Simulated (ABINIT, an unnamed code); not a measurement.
**SiC (Moissanite 3C): response to strain, field and displacements**

How stiff is SiC (Moissanite 3C), and how do its ions respond?

Program: ABINIT 10.8.3. Level of theory: DFT LDA, scalar-relativistic, plane waves, PseudoDojo norm-conserving pseudopotentials. Results are calculated unless marked as measured.

**What experiment says.**

“On melting of silicon carbide under pressure” (2012, arxiv:1210.3244) quotes from earlier work for SiC, 3C polytype (zincblende) (single crystals from silicon oxide and carbon black reaction at 2800 K, annealed in air): lattice constant a (a of cubic 3C-SiC starting crystals) 4.357 Å [Starting-material characterisation; no method, uncertainty or temperature given].

“Infrared properties of SiC particles” (1999, arxiv:astro-ph/9903031) quotes from earlier work for SiC, 3C (beta, cubic zinc blende) (literature average; scatter up to 0.2): ε∞ (high-frequency dielectric constant) 6.49 [average of published experimental values; polytype label garbled in the row, 3C inferred …].

For SiC, 3C (zinc blende) (high-purity CVD 3C-SiC wafer, 292 K), “Optical properties of silicon carbide for astrophysical applications I. New laboratory infrared reflectance spectra and optical constants” (2008, arxiv:0803.1210) gives, by FTIR reflectance, classical dispersion analysis: infrared mode (TO at Gamma) about 797.5 cm⁻¹ [TO position from reflectance band and dispersion fit; imperfect surface polish].

**1. Starting point**

It takes space group F-43m (No. 216, cubic). Conventional cell: a = 4.326 Å, b = 4.326 Å, c = 4.326 Å, α = 90.00°, β = 90.00°, γ = 90.00°. Nearest to Si lie 4 C at 1.87 Å. C has 4 Si at 1.87 Å nearest. Farther neighbours are not listed.

**2. Relaxation**

The harmonic expansion starts where the forces on the atoms vanish, and stress shifts the frequencies, so cell and atoms are relaxed with tight thresholds.

The starting cell comes from a relaxation made beforehand in the unnamed code (LDA, PseudoDojo NC).

relax.abi

```
# relaxation
ionmov 2
optcell 2
dilatmx 1.08
ntime 40
tolmxf 2.0d-06
tolvrs 1.0d-14
prtwf 0
prtden 0
chksymtnons 0

# basis, mesh and filling
ecut 37.0
ecutsm 0.5
ngkpt 10 10 10
nshiftk 4
shiftk 
    0.5 0.5 0.5
    0.5 0 0
    0 0.5 0
    0 0 0.5
istwfk *1
occopt 1
nband 4
nstep 100
diemac 9.0
prtebands 0
prtgsr 0

# cell and atoms
acell 5.780184089 5.780184089 5.780184089
rprim 
    0.0 0.7071067812 0.7071067812
    0.7071067812 0.0 0.7071067812
    0.7071067812 0.7071067812 0.0
ntypat 2
znucl 14 6
natom 2
typat 1 2
xred 
    0.0 0.0 0.0
    0.25 0.25 0.25
pp_dirpath "./pseudo"
pseudos "Si.upf, C.upf"
```

The run is started by

```console
OMP_NUM_THREADS=1 mpirun -n 8 abinit relax.abi > relax.log
```

Numbers of over 12 decimals in the logs are rounded to 6 here.

relax.abo, the main output file:

```text
[banners, grids, parts of the stress and lines that vanish by symmetry left out]
- input  file    -> relax.abi
- output file    -> relax.abo
- root for input  files -> relaxi
[...]
Symmetries : space group F-4 3 m (#216); Bravais cF (face-center cubic)
[...]
mpw =        1874          nfft =       46656          nkpt =         110
[...]
== DATASET  1 ==================================================================
[...]
cutoff_energies: {ecut:  37.0, pawecutdg:  -1.0, }
[...]
ETOT  1  -10.219987200366    -1.022E+01 2.791E-01 5.092E+02
 ETOT  2  -10.278106359995    -5.812E-02 4.442E-05 2.173E+02
 ETOT  3  -10.316521965585    -3.842E-02 6.003E-04 8.971E-01
 ETOT  4  -10.316665802471    -1.438E-04 1.739E-06 6.883E-03
 ETOT  5  -10.316666566352    -7.639E-07 1.752E-08 2.421E-04
[...]
At SCF step   10       vres2   =  6.34E-15 < tolvrs=  1.00E-14 =>converged.
[...]
sigma(1 1)=  1.77215251E-07  sigma(3 2)=  0.00000000E+00
  sigma(2 2)=  1.77215251E-07  sigma(3 1)=  0.00000000E+00
  sigma(3 3)=  1.77215251E-07  sigma(2 1)=  0.00000000E+00
[...]
convergence: {deltae: -9.948E-14, res2:  6.342E-15, residm:  1.145E-17, diffor: null, }
etotal    :  -1.03166666E+01
[...]
ETOT  1  -10.316666602680    -1.032E+01 2.651E-10 3.016E-06
[...]
At SCF step    6       vres2   =  8.95E-16 < tolvrs=  1.00E-14 =>converged.
[...]
sigma(1 1)=  5.42738567E-08  sigma(3 2)=  0.00000000E+00
  sigma(2 2)=  5.42738567E-08  sigma(3 1)=  0.00000000E+00
  sigma(3 3)=  5.42738567E-08  sigma(2 1)=  0.00000000E+00
[...]
convergence: {deltae: -2.682E-13, res2:  8.955E-16, residm:  5.455E-19, diffor: null, }
etotal    :  -1.03166666E+01
[...]
ETOT  1  -10.316666603096    -1.032E+01 7.007E-11 5.879E-07
[...]
ETOT  5  -10.316666603191     4.086E-14 9.284E-18 2.088E-14
 ETOT  6  -10.316666603190     2.718E-13 1.063E-19 1.787E-16
 At SCF step    6       vres2   =  1.79E-16 < tolvrs=  1.00E-14 =>converged.
[...]
sigma(1 1)=  8.54205161E-12  sigma(3 2)=  0.00000000E+00
  sigma(2 2)=  8.54205161E-12  sigma(3 1)=  0.00000000E+00
  sigma(3 3)=  8.54205335E-12  sigma(2 1)=  0.00000000E+00
[...]
convergence: {deltae:  2.718E-13, res2:  1.787E-16, residm:  1.063E-19, diffor: null, }
etotal    :  -1.03166666E+01
[...]
At Broyd/MD step   3, gradients are converged :
[...]
sigma(1 1)=  8.54205161E-12  sigma(3 2)=  0.00000000E+00
  sigma(2 2)=  8.54205161E-12  sigma(3 1)=  0.00000000E+00
  sigma(3 3)=  8.54205335E-12  sigma(2 1)=  0.00000000E+00
[...]
- sigma(1 1)=  2.51315835E-07  sigma(3 2)=  0.00000000E+00
- sigma(2 2)=  2.51315835E-07  sigma(3 1)=  0.00000000E+00
- sigma(3 3)=  2.51315886E-07  sigma(2 1)=  0.00000000E+00
[...]
fcart     -0.0000000000E+00 -0.0000000000E+00 -0.0000000000E+00
           strten      8.5420516147E-12  8.5420516147E-12  8.5420533494E-12
================================================================================

[key lines of the parts left out:]
pressure_GPa:  -2.5132E-07
Total energy (etotal) [Ha]= -1.03166666031904E+01
```

Run time: 16 s. Hardware: 8 MPI ranks of Arm Neoverse N1, shared host; 2.2 min of CPU time.

Little changed from the start: no atom moved by 0.005 Å and no cell edge by 0.1 %.

This step gave:

| Property | Result |
| --- | --- |
| volume per atom | 10.12 Å³ |
| pressure | -2.51e-7 GPa |

**3. Ground state**

The response is built on these wavefunctions, so the potential is converged far more tightly than an energy would need. The mesh is shifted off Γ, since shifted meshes converge sums over the zone faster. ecutsm smooths the kinetic energy at the cutoff, which the strain response needs since the basis changes with the cell.

gs.abi

```
# ground state
tolvrs 1.0d-16
prtden 1
prtwf 1

# basis, mesh and filling
ecut 37.0
ecutsm 0.5
ngkpt 12 12 12
nshiftk 4
shiftk 
    0.5 0.5 0.5
    0.5 0 0
    0 0.5 0
    0 0 0.5
istwfk *1
occopt 1
nband 4
nstep 100
diemac 9.0
prtebands 0
prtgsr 0

# cell and atoms
acell 5.780139793 5.780139793 5.780139793
rprim 
    0.0 0.7071067812 0.7071067812
    0.7071067812 0.0 0.7071067812
    0.7071067812 0.7071067812 0.0
ntypat 2
znucl 14 6
natom 2
typat 1 2
xred 
    0.0 0.0 0.0
    0.25 0.25 0.25
pp_dirpath "./pseudo"
pseudos "Si.upf, C.upf"
```

The run is started by

```console
OMP_NUM_THREADS=1 mpirun -n 8 abinit gs.abi > gs.log
```

gs.abo, the main output file:

```text
[banners, grids, parts of the stress and lines that vanish by symmetry left out]
- input  file    -> gs.abi
- output file    -> gs.abo
- root for input  files -> gsi
[...]
Symmetries : space group F-4 3 m (#216); Bravais cF (face-center cubic)
[...]
mpw =        1479          nfft =       32768          nkpt =         182
[...]
== DATASET  1 ==================================================================
[...]
cutoff_energies: {ecut:  37.0, pawecutdg:  -1.0, }
[...]
ETOT  1  -10.220845070487    -1.022E+01 2.763E-01 3.682E+02
 ETOT  2  -10.275121371476    -5.428E-02 1.860E-04 1.646E+02
 ETOT  3  -10.316555295348    -4.143E-02 6.384E-04 4.755E-01
 ETOT  4  -10.316665523704    -1.102E-04 1.386E-06 6.745E-03
 ETOT  5  -10.316666627546    -1.104E-06 1.771E-08 9.236E-05
[...]
ETOT 11  -10.316666645795     4.938E-13 7.944E-20 3.878E-16
 ETOT 12  -10.316666645795    -3.073E-13 2.524E-21 1.736E-18
 At SCF step   12       vres2   =  1.74E-18 < tolvrs=  1.00E-16 =>converged.
[...]
sigma(1 1)= -1.60959224E-07  sigma(3 2)=  0.00000000E+00
  sigma(2 2)= -1.60959224E-07  sigma(3 1)=  0.00000000E+00
  sigma(3 3)= -1.60959224E-07  sigma(2 1)=  0.00000000E+00
[...]
convergence: {deltae: -3.073E-13, res2:  1.736E-18, residm:  2.524E-21, diffor: null, }
etotal    :  -1.03166666E+01
[...]
sigma(1 1)= -1.60959224E-07  sigma(3 2)=  0.00000000E+00
  sigma(2 2)= -1.60959224E-07  sigma(3 1)=  0.00000000E+00
  sigma(3 3)= -1.60959224E-07  sigma(2 1)=  0.00000000E+00
[...]
- sigma(1 1)= -4.73558387E-03  sigma(3 2)=  0.00000000E+00
- sigma(2 2)= -4.73558387E-03  sigma(3 1)=  0.00000000E+00
- sigma(3 3)= -4.73558387E-03  sigma(2 1)=  0.00000000E+00
[...]
fcart     -0.0000000000E+00 -0.0000000000E+00 -0.0000000000E+00
           strten     -1.6095922431E-07 -1.6095922431E-07 -1.6095922431E-07
================================================================================

[key lines of the parts left out:]
pressure_GPa:   4.7356E-03
```

The job ended after 8.4 s (8 MPI ranks; 67 s of CPU time).

Numbers from this step:

```yaml
pressure: 0.004736 GPa
```

The cell stands at 0.0047 GPa, close enough for phonons.

**4. Empty bands**

Empty bands on the ground state's density check that the gap assumed so far is there in this cell.

gap.abi

```
# empty bands on the ground state's density
iscf -2
getden_filepath "gso_DEN"
tolwfr 1.0d-12
nbdbuf 2
prtwf 0

# basis, mesh and filling
ecut 37.0
ecutsm 0.5
ngkpt 12 12 12
nshiftk 1
shiftk 0.0 0.0 0.0
istwfk *1
occopt 1
nband 8
nstep 100
diemac 9.0
prtebands 0
prtgsr 0

# cell and atoms
acell 5.780139793 5.780139793 5.780139793
rprim 
    0.0 0.7071067812 0.7071067812
    0.7071067812 0.0 0.7071067812
    0.7071067812 0.7071067812 0.0
ntypat 2
znucl 14 6
natom 2
typat 1 2
xred 
    0.0 0.0 0.0
    0.25 0.25 0.25
pp_dirpath "./pseudo"
pseudos "Si.upf, C.upf"
```

The run is started by

```console
OMP_NUM_THREADS=1 mpirun -n 8 abinit gap.abi > gap.log
```

gap.abo, the main output file:

```text
[banners, grids, parts of the stress and lines that vanish by symmetry left out]
- input  file    -> gap.abi
- output file    -> gap.abo
- root for input  files -> gapi
[...]
Symmetries : space group F-4 3 m (#216); Bravais cF (face-center cubic)
[...]
mpw =        1484          nfft =       32768          nkpt =          72
[...]
== DATASET  1 ==================================================================
[...]
cutoff_energies: {ecut:  37.0, pawecutdg:  -1.0, }
[...]
-outvars: echo values of variables after computation
            acell      5.7801397930E+00  5.7801397930E+00  5.7801397930E+00 Bohr
================================================================================
```

It took 4.6 s on 8 MPI ranks.

This step gave:

| Property | Result |
| --- | --- |
| gap on the k-mesh | 1.311 eV |

In this cell the gap on the mesh is 1.3 eV, indirect (smallest direct 4.6 eV), so fixed occupations hold.

**5. Linear response at Γ**

The derivative of the wavefunctions by k comes first, since the response to a field is built on it; then the field and the displacements that symmetry doesn't supply are solved at q = 0. Strain perturbations add the elastic and piezoelectric tensors.

It reads the wavefunctions written in step 3.

dfpt_gamma.abi

```
ndtset 2

# common to the responses
getwfk_filepath "gso_WFK"
kptopt 2
nqpt 1
qpt 0.0 0.0 0.0
asr 0
chneut 0

# d/dk
rfelfd1 2
rfdir1 1 1 1
iscf1 -3
tolwfr1 1.0d-20

# displacements, field, strain
rfphon2 1
rfatpol2 1 2
rfdir2 1 1 1
rfelfd2 3
getddk2 1
rfstrs2 3
tolvrs2 1.0d-10
prtwf2 0

# basis, mesh and filling
ecut 37.0
ecutsm 0.5
ngkpt 12 12 12
nshiftk 4
shiftk 
    0.5 0.5 0.5
    0.5 0 0
    0 0.5 0
    0 0 0.5
istwfk *1
occopt 1
nband 4
nstep 100
diemac 9.0
prtebands 0
prtgsr 0

# cell and atoms
acell 5.780139793 5.780139793 5.780139793
rprim 
    0.0 0.7071067812 0.7071067812
    0.7071067812 0.0 0.7071067812
    0.7071067812 0.7071067812 0.0
ntypat 2
znucl 14 6
natom 2
typat 1 2
xred 
    0.0 0.0 0.0
    0.25 0.25 0.25
pp_dirpath "./pseudo"
pseudos "Si.upf, C.upf"
```

The run is started by

```console
OMP_NUM_THREADS=1 mpirun -n 8 abinit dfpt_gamma.abi > dfpt_gamma.log
```

dfpt_gamma.abo, the main output file:

```text
[banners, grids, parts of the stress and lines that vanish by symmetry left out]
- input  file    -> dfpt_gamma.abi
- output file    -> dfpt_gamma.abo
- root for input  files -> dfpt_gammai
[...]
DATASET    1 : space group F-4 3 m (#216); Bravais cF (face-center cubic)
[...]
nfft =       32768          nkpt =        3456
[...]
DATASET    2 : space group F-4 3 m (#216); Bravais cF (face-center cubic)
[...]
nfft =       32768          nkpt =        3456
[...]
== DATASET  1 ==================================================================
[...]
cutoff_energies: {ecut:  37.0, pawecutdg:  -1.0, }
[...]
-  6.00000   4.00000  180309                  znucl, zion, pspdat
[...]
Perturbation : derivative vs k along direction   1
[...]
-ETOT  1  -13.999798348835     -1.400E+01 1.747E+01 0.000E+00
 ETOT  2  -14.044799219040     -4.500E-02 4.409E-01 0.000E+00
 ETOT  3  -14.045108144962     -3.089E-04 1.295E-04 0.000E+00
 ETOT  4  -14.045110934237     -2.789E-06 8.117E-07 0.000E+00
 ETOT  5  -14.045110962825     -2.859E-08 4.400E-09 0.000E+00
[...]
At SCF step   12   max residual=  1.00E-20 < tolwfr=  1.00E-20 =>converged.
[...]
Perturbation : derivative vs k along direction   2
[...]
-ETOT  1  -13.999798347867     -1.400E+01 1.747E+01 0.000E+00
[...]
At SCF step   12   max residual=  1.00E-20 < tolwfr=  1.00E-20 =>converged.
[...]
Perturbation : derivative vs k along direction   3
[...]
-ETOT  1  -13.999798346899     -1.400E+01 1.747E+01 0.000E+00
[...]
At SCF step   12   max residual=  1.00E-20 < tolwfr=  1.00E-20 =>converged.
[...]
1        1       1.9221298090    0.0000000000
     1        2       0.9610649045    0.0000000000
     1        3       0.9610649045   -0.0000000000
     2        1       0.9610649045    0.0000000000
     2        2       1.9221298090    0.0000000000
     2        3       0.9610649045   -0.0000000000
     3        1       0.9610649045   -0.0000000000
     3        2       0.9610649045   -0.0000000000
     3        3       1.9221298090   -0.0000000000
[...]
== DATASET  2 ==================================================================
[...]
cutoff_energies: {ecut:  37.0, pawecutdg:  -1.0, }
[...]
Perturbation : displacement of atom   1   along direction   1
[...]
-ETOT  1   6.888083     -4.532E+01 3.387E-01 2.756E+02
[...]
At SCF step    8       vres2   =  7.18E-11 < tolvrs=  1.00E-10 =>converged.
[...]
Perturbation : displacement of atom   2   along direction   1
[...]
-ETOT  1   8.829910     -5.686E+02 1.767E+00 4.757E+03
[...]
At SCF step    9       vres2   =  1.54E-11 < tolvrs=  1.00E-10 =>converged.
[...]
Perturbation : homogeneous electric field along direction   1
[...]
-ETOT  1  -110.45697947522     -1.105E+02 5.250E+00 7.571E+03
[...]
At SCF step    9       vres2   =  4.38E-11 < tolvrs=  1.00E-10 =>converged.
[...]
-ETOT  1   2.318937     -8.117E+00 5.834E+01 1.103E+03
[...]
At SCF step    9       vres2   =  2.49E-11 < tolvrs=  1.00E-10 =>converged.
[...]
-ETOT  1   2.318887     -8.117E+00 5.834E+01 1.103E+03
[...]
-ETOT  1   2.318847     -8.117E+00 5.834E+01 1.103E+03
[...]
-ETOT  1   1.854140     -6.000E+00 2.530E+01 1.956E+03
[...]
-ETOT  1   1.854132     -6.000E+00 2.530E+01 1.956E+03
[...]
At SCF step    8       vres2   =  4.10E-12 < tolvrs=  1.00E-10 =>converged.
[...]
-ETOT  1   1.854138     -6.000E+00 2.530E+01 1.956E+03
[...]
ETOT  7   1.323252     -2.556E-10 5.677E-12 5.574E-09
 ETOT  8   1.323252     -3.350E-12 9.132E-14 4.050E-12
 At SCF step    8       vres2   =  4.05E-12 < tolvrs=  1.00E-10 =>converged.
[...]
Dielectric tensor, in cartesian coordinates,
[...]
1    4   1    4         6.8699525775        -0.0000000000
   1    4   2    4         0.0000000000        -0.0000000000
   1    4   3    4         0.0000000000        -0.0000000000
   2    4   1    4         0.0000000000        -0.0000000000
   2    4   2    4         6.8699525775        -0.0000000000
   2    4   3    4         0.0000000000        -0.0000000000
   3    4   1    4         0.0000000000        -0.0000000000
   3    4   2    4         0.0000000000        -0.0000000000
   3    4   3    4         6.8699525775        -0.0000000000
  Effective charges, in cartesian coordinates,
[...]
1    1   1    4         2.7222714340         0.0000000000
   2    1   1    4         0.0000000000         0.0000000000
   3    1   1    4        -0.0000000000         0.0000000000
   1    2   1    4        -2.7222713944         0.0000000000
   2    2   1    4        -0.0000000000         0.0000000000
[...]
Effective charges, in cartesian coordinates,
[...]
Rigid-atom elastic tensor , in cartesian coordinates,
[...]
Rigid-atom proper piezoelectric tensor, in cartesian coordinates,
[...]
2    4   2    6        -0.0158197069         0.0000000000
   2    4   3    6         0.0000000000         0.0000000000
   3    4   1    5         0.0000000000         0.0000000000
   3    4   2    5        -0.0000000000         0.0000000000
   3    4   3    5         0.0000000000         0.0000000000
   3    4   1    6         0.0000000000         0.0000000000
   3    4   2    6         0.0000000000         0.0000000000
   3    4   3    6        -0.0158197069         0.0000000000
  Phonon wavevector (reduced coordinates) :  0.00000  0.00000  0.00000
 Phonon energies in Hartree :
[...]
Phonon frequencies in cm-1    :
-  4.152188E-01  4.152190E-01  4.152193E-01  7.979904E+02  7.979904E+02
-  7.979904E+02
  Phonon at Gamma, with non-analyticity in the
[...]
Phonon energies in Hartree :
[...]
Phonon frequencies in cm-1    :
-  4.152188E-01  4.152190E-01  4.152193E-01  7.979904E+02  7.979904E+02
-  9.739539E+02
  Phonon at Gamma, with non-analyticity in the
[...]
Phonon energies in Hartree :
[...]
Phonon frequencies in cm-1    :
-  4.152188E-01  4.152190E-01  4.152193E-01  7.979904E+02  7.979904E+02
-  9.739539E+02
  Phonon at Gamma, with non-analyticity in the
[...]
Phonon energies in Hartree :
[...]
Phonon frequencies in cm-1    :
-  4.152189E-01  4.152190E-01  4.152193E-01  7.979904E+02  7.979904E+02
-  9.739539E+02
[...]
fcart2     0.0000000000E+00  0.0000000000E+00  0.0000000000E+00
           strten2     0.0000000000E+00  0.0000000000E+00  0.0000000000E+00
================================================================================
```

Elapsed: 9.8 min, on 8 MPI ranks.

This step gave:

```
miss of the charge sum rule                                       : 3.96e-8 e
largest acoustic frequency at the zone centre before the sum rule : 0.42 cm⁻¹
highest optical zone-centre mode (no LO-TO term)                  : 798.0 cm⁻¹
lowest optical zone-centre mode                                   : 798.0 cm⁻¹
mean high-frequency dielectric constant                           : 6.87
largest Born charge in size (third of the trace)                  : 2.722 e
```

Born charge (rows field, columns displacement), before the sum rule (e), principal values of the symmetric part by kind of site:

```csv
atom,atoms with these values,low,middle,high,mean
Si1,1,2.72,2.72,2.72,2.72
C2,1,-2.72,-2.72,-2.72,-2.72
```

In full for C2:

```
-2.72  0.00  0.00
 0.00 -2.72  0.00
 0.00  0.00 -2.72
```

High-frequency dielectric tensor:

```
6.87 0.00 0.00
0.00 6.87 0.00
0.00 0.00 6.87
```

The acoustic modes at Γ come out as far as 0.4 cm⁻¹ from zero, where they should vanish, a small numerical error; the Born charges miss their sum rule by 4.0e-8 e, which is good.

[end of part 1 of 4]

[Host names and launcher messages were left out of these logs when they were recorded.]

[Logs are printed without paths, hosts, clocks, repeated set-up lines and the standing remarks that a program may print on its own settings, such as how far it seeks lower states.]

[Hosts, paths, dates, database ids (printed as entryN), source tags and the programs' standing remarks are cut or masked in the printed files.]
